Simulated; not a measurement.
## LaAg (Pm-3m): Grüneisen parameters

Aim: how the phonons of LaAg (Pm-3m) shift with volume, and the thermal expansion that follows.

Calculated with an electronic-structure code; DFT PBEsol, scalar-relativistic, plane waves, PAW; PAW set soft_1.

### 1. Starting point

The structure is cubic, space group Pm-3m (No. 221). Conventional cell: a = 3.753 Å, b = 3.753 Å, c = 3.753 Å, α = 90.00°, β = 90.00°, γ = 90.00°. Nearest to La lie 8 Ag at 3.25 Å. Nearest to Ag lie 8 La at 3.25 Å. Farther neighbours are not listed.

### 2. The dispersion

The cell comes from relaxations at this level that are not shown. Stability and thermal properties need the whole zone. Linear response on a 4×4×4 q mesh gives force constants as far as a supercell of that size would.

Input file input.yaml:

```yaml
crystal:
  lattice:
    - [3.7526062995, 0.0, 0.0]
    - [0.0, 3.7526062995, 0.0]
    - [0.0, 0.0, 3.7526062995]
  atoms:
    - { symbol: La, position: [0.5, 0.5, 0.5] }
    - { symbol: Ag, position: [0.0, 0.0, 0.0] }
kpoints:
  mp_grid: { grid: [12, 12, 12] }
hamiltonian:
  xc: pbesol
  pseudopotentials: { kind: paw, paw: { folder: soft_1 }, xc_functional: pbe }
scf:
  occupations: { method: methfessel_paxton, width: 0.2 }
output:
  eigenvalues: true
phonons:
  method: dfpt
  qmesh: [4, 4, 4]
  temperatures: { t_max: 1000, t_step: 50 }
  qpath:
    path:
      - [[0.0, 0.0, 0.0], [0.0, 0.5, 0.0], [0.5, 0.5, 0.0], [0.0, 0.0, 0.0], [0.5, 0.5, 0.5], [0.0, 0.5, 0.0]]
      - [[0.5, 0.5, 0.5], [0.5, 0.5, 0.0]]
    npoints: 10
```

On the command line:

```sh
> dft run input.yaml --threads 4 --pin off --max-ram 10240MiB --backend cpu --events-out ev --progress --plain --runs-dir out
```

Numbers of over 12 decimals in the logs are rounded to 6 here.

What it wrote:

```text
Engine: dft, aarch64-unknown-linux-gnu
Pseudopotentials: kind: paw
Pseudopotential: La, paw, valence charge 11, recommended cutoff 420 eV (normal), soft_1/La.paw
Pseudopotential: Ag, paw, valence charge 19, recommended cutoff 420 eV (normal), soft_1/Ag.paw
Functional definition: PBEsol
  exchange = pbesol_x
  correlation = pbesol_c
Crystal: 2 atoms, lattice volume = 52.844 Å³
Basis set: ecut = 420 eV, 1021 PW (Γ), exchange–correlation on 54×54×54 points (8 copies of the dense FFT grid, shifted against one another)
Bands: 19, of which v1, the nominal top of the filled ones, is band 15 counted from 1 (14 counted from 0)
Symmetry: 48 space group operations
k-points: 84 of 1728
Non-local potential: La, projectors of the file, l = 0: 3, l = 1: 2, l = 2: 2, l = 3: 3
Non-local potential: Ag, projectors of the file, l = 0: 3, l = 1: 2, l = 2: 2, l = 3: 1
PAW form: soft (Blöchl's): semilocal exchange-correlation on the pseudo side does not see the compensation charge
PAW frozen core: La, regenerated for the run's functional, and the local potential with it (the file was generated under x = pbe(κ = 0.804, μ = 0.219515), c = pbe(β = 0.066725))
PAW frozen core: Ag, regenerated for the run's functional, and the local potential with it (the file was generated under x = pbe(κ = 0.804, μ = 0.219515), c = pbe(β = 0.066725))
PAW one-centre angular grid: La, 590 points (default); XC on 64 Gauss nodes
PAW one-centre angular grid: Ag, 590 points (default); XC on 64 Gauss nodes
Initial density: superposition of atomic densities (chi_scale 0.1, normalization cell, long waves kept (reshape's long-wave potential 0.00 eV rms))
Initial wavefunctions: pseudopotential atomic-orbital guess
Functional: x = pbesol(κ = 0.804, μ = 0.123457), c = pbesol(β = 0.046)
SCF iter   1: F=—  HF=-13689.247779 eV  |F-HF|=—  |Δ(HF+E_count)|=         —  Δρ=2.43e-1  dr2=5.18e1  ethr=3.10e-3  ⟨swp⟩=5.9  Hψ=21690  notcnv=0  defer=19
automatic band count: the SCF goes on with 23 bands, as 19 were too few: the levels above may hold too much charge
automatic band count: the SCF goes on with 31 bands, as 23 were too few: they end inside the smearing window of the response
preconditioner: auto → Kerker (q_TF=auto, 2.483 Å⁻¹)  [metal: Δε(μ)=0.003 eV  Ē_g=10.339 eV  σ=0.200 eV  W_gap=0.01  n_scr=18 (ndim 8)  ℏωp=22.8 eV  f_vac=0.000  D(μ)=4.92/eV (n_scr^D=80)]
SCF iter   2: F=—  HF=-13686.404333 eV  |F-HF|=—  |Δ(HF+E_count)|=    2.84e0  S|Δr|=    0.00e0  Δρ=1.35e-1  dr2=1.68e1  ethr=3.10e-3  ⟨swp⟩=2.2  Hψ=4969  notcnv=0  defer=275
SCF iter   3: F=—  HF=-13684.868654 eV  |F-HF|=—  |Δ(HF+E_count)|=    1.54e0  S|Δr|=    0.00e0  Δρ=6.24e-2  dr2=3.73e0  ethr=3.10e-3  ⟨swp⟩=2.0  Hψ=4307  notcnv=0  defer=283
SCF iter   4: F=—  HF=-13684.342727 eV  |F-HF|=—  |Δ(HF+E_count)|=   5.26e-1  S|Δr|=    0.00e0  Δρ=2.34e-2  dr2=4.28e-1  ethr=3.10e-3  ⟨swp⟩=2.3  Hψ=4159  notcnv=0  defer=292
SCF iter   5: F=—  HF=-13684.250203 eV  |F-HF|=—  |Δ(HF+E_count)|=   9.25e-2  S|Δr|=    0.00e0  Δρ=9.77e-3  dr2=7.32e-2  ethr=1.43e-3  ⟨swp⟩=2.0  Hψ=4013  notcnv=0  defer=316
SCF iter   6: F=—  HF=-13684.226451 eV  |F-HF|=—  |Δ(HF+E_count)|=   2.38e-2  S|Δr|=    0.00e0  Δρ=2.65e-3  dr2=4.33e-3  ethr=2.44e-4  ⟨swp⟩=2.0  Hψ=4033  notcnv=0  defer=318
SCF iter   7: F=—  HF=-13684.225335 eV  |F-HF|=—  |Δ(HF+E_count)|=   1.12e-3  S|Δr|=    0.00e0  Δρ=1.31e-3  dr2=1.54e-3  ethr=1.44e-5  ⟨swp⟩=2.0  Hψ=4086  notcnv=0  defer=318
SCF iter   8: F=—  HF=-13684.225040 eV  |F-HF|=—  |Δ(HF+E_count)|=   2.96e-4  S|Δr|=    0.00e0  Δρ=5.43e-4  dr2=2.95e-4  ethr=5.12e-6  ⟨swp⟩=1.2  Hψ=2343  notcnv=0  defer=318
SCF iter   9: F=—  HF=-13684.224967 eV  |F-HF|=—  |Δ(HF+E_count)|=   7.33e-5  S|Δr|=    0.00e0  Δρ=7.33e-5  dr2=2.90e-6  ethr=9.84e-7  ⟨swp⟩=2.5  Hψ=2902  notcnv=0  defer=318
SCF iter  10: F=—  HF=-13684.224963 eV  |F-HF|=—  |Δ(HF+E_count)|=   3.79e-6  S|Δr|=    0.00e0  Δρ=2.25e-5  dr2=4.75e-7  ethr=9.66e-9  ⟨swp⟩=2.0  Hψ=3451  notcnv=0  defer=318
SCF iter  11: F=—  HF=-13684.224963 eV  |F-HF|=—  |Δ(HF+E_count)|=   1.06e-7  S|Δr|=    0.00e0  Δρ=7.82e-6  dr2=5.71e-8  ethr=1.58e-9  ⟨swp⟩=1.6  Hψ=2478  notcnv=0  defer=318
SCF iter  12: F=—  HF=-13684.224963 eV  |F-HF|=—  |Δ(HF+E_count)|=   1.54e-8  S|Δr|=    0.00e0  Δρ=8.35e-7  dr2=4.90e-10  ethr=1.90e-10  ⟨swp⟩=2.2  Hψ=2910  notcnv=0  defer=318
SCF iter  13: F=-13684.224963 eV  HF=-13684.224963 eV  |F-HF|=5.46e-12  |Δ(HF+E_count)|=  2.13e-10  S|Δr|=    0.00e0  Δρ=1.10e-7  dr2=6.87e-12  ethr=1.00e-12  ⟨swp⟩=11.7  Hψ=14974  notcnv=0
SCF 1 converged in 13 iterations: F = -13684.224963 eV  dr2 = 6.87e-12
  greatest PAW one-centre occupation: 1.001 electrons in one spin orbital (limit 2), on the Ag atom at site 1 (counted from 0), in its partial waves of l = 0
Initial density: read from a saved state, or passed on in memory by an earlier SCF of this step, an earlier step, the calling program or the single point that the run made first
iter 1 solved again at ethr=2.47e-8 eV; its pass at ethr=3.10e-3 eV (dr2=7.40e-6 eV) is discarded
SCF iter   1: F=—  HF=-13684.224961 eV  |F-HF|=—  |Δ(HF+E_count)|=         —  Δρ=1.44e-7  dr2=5.93e-12  ethr=2.47e-8  ⟨swp⟩=3.9  Hψ=11563  notcnv=0
eigensolver tolerance schedule: the retry pair's looser diagonalisation over-reported the residual by 1249536.14 of it (diagonalisation noise at an unbounded share of the residual, at the tolerance the schedule requests for it); recorded, not acted on — ethr = c·dr2/N_el stays at c = 1.0e-1
preconditioner: auto → Kerker (q_TF=auto, 2.483 Å⁻¹)  [metal: Δε(μ)=0.011 eV  Ē_g=8.929 eV  σ=0.200 eV  W_gap=0.05  n_scr=18 (ndim 8)  ℏωp=22.8 eV  f_vac=0.000  D(μ)=1.97/eV (n_scr^D=18)]
SCF iter   2: F=—  HF=-13684.224963 eV  |F-HF|=—  |Δ(HF+E_count)|=   2.01e-6  S|Δr|=    0.00e0  Δρ=9.60e-8  dr2=3.35e-12  ethr=1.00e-12  ⟨swp⟩=6.1  Hψ=7114  notcnv=0
SCF iter   3: F=-13684.224963 eV  HF=-13684.224963 eV  |F-HF|=3.64e-12  |Δ(HF+E_count)|=  1.82e-12  S|Δr|=    0.00e0  Δρ=5.33e-8  dr2=9.64e-13  ethr=1.00e-12  ⟨swp⟩=1.0  Hψ=3544  notcnv=0
SCF 2 converged in 3 iterations: F = -13684.224963 eV  dr2 = 9.64e-13
phonons: the bands overlap, so this run is a metal and interpolates without the dipole-dipole term. If the crystal is really an insulator or semiconductor, its LO-TO splitting is missing
NSCF: frozen V_eff on 84 k-points
WARN: eigensolver did not converge (k=0): 1 band(s) unlocked after 20 sweeps at ethr=1.46e-12 eV (storage-precision floor; scheduled 1.00e-12 eV) (lowest unlocked band 30, counted from 0; max residual 1.46e-4 eV among the unlocked bands, 1.46e-4 eV over every band; other slots of this pass that fall short are told together in one closing line; warning suppressed until the next SCF loop or pass starts)
WARN: eigensolver did not converge in 2 slots of this pass, the one above among them; of largest residual over every band (k=0): 1 band(s) unlocked (lowest unlocked band 30, counted from 0; max residual 1.46e-4 eV among the unlocked bands, 1.46e-4 eV over every band); of lowest unlocked band (k=0): band 30
NSCF: frozen V_eff on 196 k-points
DFPT response loops at q = (0, 0, 0) (fractional): preconditioner auto → Kerker (q_TF=auto, 2.483 Å⁻¹) (partly filled bands, converged f_vac=0.000); β = 1.00, the filter's whole step (`scf.mixing.beta` (0.50) is not read by the response loops under this deck's `scf.mixing.preconditioner`; to damp them name `kerker` or `kerker_dos`, under which they read `scf.mixing.beta`, and type it under 1.00, their step now; both keys bind the ground state too); Broyden in place of MSR1
NSCF: frozen V_eff on 1176 k-points
DFPT response loops at q = (0, 0, 0.25) (fractional): mixed as the last ones told, above
NSCF: frozen V_eff on 686 k-points
DFPT response loops at q = (0, 0, -0.5) (fractional): mixed as the last ones told, above
NSCF: frozen V_eff on 2016 k-points
DFPT response loops at q = (0, 0.25, 0.25) (fractional): mixed as the last ones told, above
NSCF: frozen V_eff on 1176 k-points
DFPT response loops at q = (0, 0.25, -0.5) (fractional): mixed as the last ones told, above
NSCF: frozen V_eff on 686 k-points
DFPT response loops at q = (0, -0.5, -0.5) (fractional): mixed as the last ones told, above
NSCF: frozen V_eff on 1872 k-points
DFPT response loops at q = (0.25, 0.25, 0.25) (fractional): mixed as the last ones told, above
NSCF: frozen V_eff on 2016 k-points
DFPT response loops at q = (0.25, 0.25, -0.5) (fractional): mixed as the last ones told, above
NSCF: frozen V_eff on 1176 k-points
DFPT response loops at q = (0.25, -0.5, -0.5) (fractional): mixed as the last ones told, above
NSCF: frozen V_eff on 392 k-points
DFPT response loops at q = (-0.5, -0.5, -0.5) (fractional): mixed as the last ones told, above
SCF converged after 13 iterations
Stability not checked: this state was not tested for a lower state beside it, because cold or Methfessel-Paxton smearing, or corrected tetrahedra, fill the levels in a way that the test cannot read (fill_not_monotonic; see scf.lower_state_search)
Free energy (F): -13684.224963 eV
Harris-Foulkes:  -13684.224963 eV  (|F-HF|=5.46e-12)
Internal energy: -13684.227410 eV  (E = F + TS)
E sigma→0 (E₀):  -13684.225575 eV
Entropy (-TS):   0.002447 eV (1.224 meV/atom)
Fermi energy:    13.383075 eV
--- Per-component energies (eV) ---
  E_band       = -339.651831
  E_kinetic    = 653.409223
  E_local      = -3159.399839  (includes V_loc(G=0)·N_el)
  E_nonlocal   = 122.752240
  E_hartree    = 1481.991922
  E_xc         = -300.061808
  E_vxc        = -345.756589  (∫ρ·V_xc dr)
  E_paw        = -9216.412073  (= ΣΔE_a)
  E_vpaw       = -574.641166  (= ΣTr[D̂ρ^β])
  E_aug_tail   = 0.000362  (compensation charges beyond the density's cutoff)
  E_ewald      = -3266.999214
  E_core_change = 0.491776  (= ΣΔE_core)
  E_smearing   = 0.002447  (= −TS)
  E_closure    = -0.000000  (closes the sum)
  Σ components = -13684.224963   (vs F -13684.224963, Δ=0.00e0)
--- Band table (eV; the first three rows and the last of 84) ---
  k-point 0: bands = [... 11 lower, 8.6888, 8.6888, 8.6888, 13.5466, 13.5466, 14.9678, 14.9678, 14.9678, ... 12 higher]
  k-point 1: bands = [... 11 lower, 8.6871, 8.6871, 8.6924, 13.5262, 13.6065, 14.9269, 14.9658, 14.9658, ... 12 higher]
  k-point 2: bands = [... 11 lower, 8.6833, 8.6833, 8.7024, 13.4692, 13.7282, 14.8062, 14.9558, 14.9558, ... 12 higher]
  k-point 83: bands = [... 11 lower, 9.1010, 9.1010, 11.5995, 11.5995, 11.5995, 13.4475, 15.0191, 15.0191, ... 12 higher]
--- Phonons (Γ-DFPT): 2 representative perturbations + reference (Σ response iterations 6) ---
  ASR residual: 2.257e-5 → 0.000e0 eV/Å²; symmetrization residual: 3.629e-6 eV/Å²
  ASR residual per site (eV/Å²): 1.45e-5 2.26e-5
  Γ frequencies (cm⁻¹): 0.00 0.00 0.00 103.69 103.69 103.69
--- Phonons (arbitrary-q DFPT): 10 irreducible q on the 4×4×4 mesh ---
  q = [0.0000, 0.0000, 0.0000] (star 1, of the zone-centre solve; hermiticity 3.02e-6, symmetrization 2.93e-11): -0.00 -0.00 -0.00 103.69 103.69 103.69
  q = [0.0000, 0.0000, 0.2500] (star 6, 4 solved perturbations in 1848 linear systems a pass and spin channel, the states on 588 of 1728 k-point pairs; hermiticity 8.19e-6, symmetrization 6.72e-13): 36.07 36.07 60.27 96.90 96.90 97.51
  q = [0.0000, 0.0000, -0.5000] (star 3, 4 solved perturbations in 1078 linear systems a pass and spin channel, the states on 343 of 1728 k-point pairs; hermiticity 1.09e-13, symmetrization 4.13e-12): 64.70 64.70 70.80 79.50 79.50 99.52
  q = [0.0000, 0.2500, 0.2500] (star 12, 4 solved perturbations in 3108 linear systems a pass and spin channel, the states on 1008 of 1728 k-point pairs; hermiticity 3.66e-6, symmetrization 8.29e-13): 26.50 45.30 72.55 86.64 89.12 103.22
  q = [0.0000, 0.2500, -0.5000] (star 12, 6 solved perturbations on 588 of 1728 k-point pairs; hermiticity 1.54e-6, symmetrization 1.91e-13): 23.75 47.50 57.37 77.40 95.44 106.22
  q = [0.0000, -0.5000, -0.5000] (star 3, 4 solved perturbations in 1078 linear systems a pass and spin channel, the states on 343 of 1728 k-point pairs; hermiticity 4.72e-6, symmetrization 6.76e-13): -23.22 -23.22 53.36 75.33 107.14 107.14
  q = [0.2500, 0.2500, 0.2500] (star 8, 2 solved perturbations on 936 of 1728 k-point pairs; hermiticity 1.97e-6, symmetrization 4.85e-12): 43.39 43.39 55.70 91.94 94.80 94.80
  q = [0.2500, 0.2500, -0.5000] (star 12, 4 solved perturbations in 3108 linear systems a pass and spin channel, the states on 1008 of 1728 k-point pairs; hermiticity 1.47e-6, symmetrization 2.29e-12): 29.66 46.52 68.76 74.27 91.30 102.07
  q = [0.2500, -0.5000, -0.5000] (star 6, 4 solved perturbations in 1848 linear systems a pass and spin channel, the states on 588 of 1728 k-point pairs; hermiticity 4.18e-7, symmetrization 1.35e-12): 34.58 34.58 64.26 72.00 101.17 101.17
  q = [-0.5000, -0.5000, -0.5000] (star 1, 2 solved perturbations on 196 of 1728 k-point pairs; hermiticity 6.57e-14, symmetrization 2.93e-11): 64.76 64.76 64.76 95.70 95.70 95.70
  sum rule: each row above includes the acoustic sum rule's correction from the zone centre's row sums; it moved no ω² by more than (0.24 cm⁻¹)²
  mesh force constants: q→R imaginary residual 3.10e-18; ASR residual 2.257e-5 → 0.000e0 eV/Å²; symmetrization residual 2.220e-15 eV/Å²
  interpolated dispersion: 62 rows × 6 modes
  density of states and harmonic sums: on the 16×16×16 q-mesh, interpolated from the force constants of a 4×4×4 supercell (no non-analytic term)
  largest difference from the sums on the solved wave vectors: F 2.71e-2 eV, S 3.24e-5 and C_V 5.53e-6 eV/K
  zero-point energy: 0.025653 eV/cell   skipped modes (ω ≤ 0): 23, of them read as no rigid motion or as one in doubt: 20 (7.764e-2 modes/cell left out, lowest -23.22 cm⁻¹)   left out of the sums: 1.31e-2 of the cell's modes: C_V's classical limit lies that fraction below 3 k_B per atom; for a crystal, a wire or a layer, F and S can be off by more, and a phonons.interpolated_qmesh denser along its periods is the remedy for the sampling
```

Elapsed: 7.4 min, on 4 threads of Arm Neoverse V2, shared host; peak memory 3.2 GiB; 29 min of CPU time.

In the SCF lines HF is the Harris–Foulkes energy and dr2 the Hartree energy of the density residual, in eV; the loop may stop once dr2 is under the threshold and the program's other checks hold. Hψ counts applications of the Hamiltonian.

This step gave:

- volume per atom: 26.42 Å³
- gap on the k-mesh: 0 eV
- sum-rule residual before enforcement: 2.26e-5 eV/Å²
- lowest frequency on the path: -23.22 cm⁻¹
- point group: m-3m
- highest frequency on the path or at a solved wavevector: 107.1 cm⁻¹
- highest optical mode at the zone centre (no LO-TO term): 103.7 cm⁻¹
- lowest optical zone-centre mode: 103.7 cm⁻¹
- lowest mode on the q mesh (acoustic modes at Γ apart): -23.22 cm⁻¹

Frequencies (cm⁻¹) solved at each irreducible wavevector; negative means imaginary. Frequencies by wavevector, by row:

```csv
q in reciprocal lattice units,star,mode 1,mode 2,mode 3,mode 4,mode 5,mode 6
0 0 0,1,0,0,0,103.7,103.7,103.7
0 0 0.25,6,36.1,36.1,60.3,96.9,96.9,97.5
0 0 -0.5,3,64.7,64.7,70.8,79.5,79.5,99.5
0 0.25 0.25,12,26.5,45.3,72.5,86.6,89.1,103.2
0 0.25 -0.5,12,23.8,47.5,57.4,77.4,95.4,106.2
0 -0.5 -0.5,3,-23.2,-23.2,53.4,75.3,107.1,107.1
0.25 0.25 0.25,8,43.4,43.4,55.7,91.9,94.8,94.8
0.25 0.25 -0.5,12,29.7,46.5,68.8,74.3,91.3,102.1
0.25 -0.5 -0.5,6,34.6,34.6,64.3,72,101.2,101.2
-0.5 -0.5 -0.5,1,64.8,64.8,64.8,95.7,95.7,95.7
```

Symmetry leaves 10 wavevectors to solve. The lowest mode among them, the acoustic zeros apart, lies at q = (0, -0.5, -0.5) and is imaginary, 23.2i cm⁻¹, so the energy falls along it.

### 3. Relaxing at another volume, volume ratio 0.97

The volume is scaled by 0.97 and held; symmetry leaves nothing to relax, so this is a single point. The modes can then be followed against volume.

input.yaml, the sections that differ from step 2:

```yaml
crystal:
  lattice:
    - [3.7146985936, 0.0, 0.0]
    - [0.0, 3.7146985936, 0.0]
    - [0.0, 0.0, 3.7146985936]
  atoms:
    - { symbol: La, position: [0.5, 0.5, 0.5] }
    - { symbol: Ag, position: [0.0, 0.0, 0.0] }
output:
  forces: true
  stress: true
  eigenvalues: true
  write_density: true
  write_potential: true
  elf: true
  volumetric_format: npy
# kpoints, hamiltonian, scf: as in step 2
# phonons: removed
```

What it wrote:

```text
[...]
Crystal: 2 atoms, lattice volume = 51.259 Å³
Basis set: ecut = 420 eV, 1021 PW (Γ), exchange–correlation on 50×50×50 points (8 copies of the dense FFT grid, shifted against one another)
Bands: 19, of which v1, the nominal top of the filled ones, is band 15 counted from 1 (14 counted from 0)
Symmetry: 48 space group operations
[...]
k-points: 84 of 1728
[...]
k-point 0: bands = [... 11 lower, 9.0993, 9.0993, 9.0993, 14.0482, 14.0482, 15.5443, 15.5443, 15.5443, ... 4 higher]
  k-point 1: bands = [... 11 lower, 9.0980, 9.0980, 9.1031, 14.0250, 14.1124, 15.5009, 15.5412, 15.5412, ... 4 higher]
  k-point 2: bands = [... 11 lower, 9.0953, 9.0953, 9.1135, 13.9603, 14.2483, 15.3718, 15.5269, 15.5269, ... 4 higher]
  k-point 83: bands = [... 11 lower, 9.5342, 9.5342, 12.0068, 12.0068, 12.0068, 13.9562, 15.6010, 15.6010, ... 4 higher]
[key lines of the parts left out:]
SCF converged after 11 iterations
Free energy (F): -13684.215815 eV
Fermi energy:    13.874649 eV
P = ⅓ Tr σ = 1.9083 GPa (19.083 kbar)
```

The job ended after 2.4 s (4 threads; peak memory 0.41 GiB; 8.7 s of CPU time).

This step gave:

```
pressure        : 1.908 GPa
volume per atom : 25.63 Å³
```

Valence density in the ac plane at fractional y = 0.000, with atoms of Ag within 0.2 Å of it. It is the smooth field of the valence electrons, not physical close to the nuclei.

Values in e/Å³, 14 rows by 14 columns, each cell a mean:
```
17 12  6  1  0  0  0  0  0  0  1  2  7 14
 9  6  3  1  0  0  0  0  0  0  0  1  4  7
 3  2  1  0  0  0  0  0  0  0  0  1  1  2
 1  0  0  0  0  0  0  0  0  0  0  0  0  1
 0  0  0  0  0  0  0  0  0  0  0  0  0  0
 0  0  0  0  0  0  0  0  0  0  0  0  0  0
 0  0  0  0  0  0  0  0  0  0  0  0  0  0
 0  0  0  0  0  0  0  0  0  0  0  0  0  0
 0  0  0  0  0  0  0  0  0  0  0  0  0  0
 0  0  0  0  0  0  0  0  0  0  0  0  0  0
 2  1  1  0  0  0  0  0  0  0  0  0  1  1
 7  5  2  1  0  0  0  0  0  0  0  1  3  6
15 11  5  1  0  0  0  0  0  0  0  2  6 12
22 15  7  2  0  0  0  0  0  0  1  3  9 17
```
Columns run along a (3.7 Å), rows up along c (3.7 Å). Atoms in or near the plane, at fractional coordinates: Ag at (0.00, 0.00).

ELF in the ac plane at fractional y = 0.000, with atoms of Ag within 0.2 Å of it. It is the smooth field of the valence electrons, not physical close to the nuclei.

Ten even steps from '_' (0.05) to '@' (0.84), each cell a mean:
```
%%##++--::::------::::==++##
**++==--::::------::::--==++
====--::::----::--::::::--==
::::::::::::::..::::::::::::
::::::--::....__..::::::::::
------::::..______..::------
------::..__________..::----
------::..________..::------
::::::--::..____....::--::::
::::::::::::....::::::::::::
----::::::--::::::--::::----
++++==::::::------::::--==++
%%**++--::::------::::==++##
@@%%++--::::------::::==**%%
```
Columns run along a (3.7 Å), rows up along c (3.7 Å). Atoms in or near the plane, at fractional coordinates: Ag at (0.00, 0.00).

Electrostatic potential energy in the ac plane at fractional y = 0.000, with atoms of Ag within 0.2 Å of it. With pseudopotentials it is smooth inside the atoms' cores, unlike the true potential.

Values in eV, 14 rows by 14 columns, each cell a mean:
```
  1  -8 -15  -5   9  15  17  17  16  14   7 -10 -14  -5
-13 -15 -12   1  12  15  17  17  16  15  10  -4 -14 -14
-12  -9  -2   9  14  15  16  16  16  15  13   6  -4 -10
  5   8  11  14  15  15  15  15  15  15  15  13  10   7
 14  14  15  15  15  15  14  14  14  15  15  15  15  14
 17  16  16  16  15  14  14  13  14  14  15  16  16  16
 17  17  17  16  15  14  13  13  13  14  15  16  17  17
 17  17  16  16  15  14  13  13  14  14  15  16  17  17
 15  15  15  15  15  15  14  14  14  15  15  15  15  15
  8  10  12  14  15  15  15  15  15  15  15  14  12   9
 -7  -4   3  12  14  15  16  16  16  15  14   9   1  -5
-14 -15 -11   3  12  15  16  17  16  15  11  -2 -12 -15
 -3 -10 -15  -4  10  15  17  17  16  14   8  -9 -15  -8
 11  -3 -14  -7   8  15  17  17  17  14   5 -12 -13   1
```
Columns run along a (3.7 Å; values clipped at the 3rd and 97th percentile), rows up along c (3.7 Å). Atoms in or near the plane, at fractional coordinates: Ag at (0.00, 0.00).

(Continued in part 2 of 2.)

[Logs are printed without paths, hosts, clocks, repeated set-up lines and the standing remarks that a program may print on its own settings, such as how far it seeks lower states.]

[Hosts, paths, dates, database ids (printed as entryN), source tags and the programs' standing remarks are cut or masked in the printed files.]
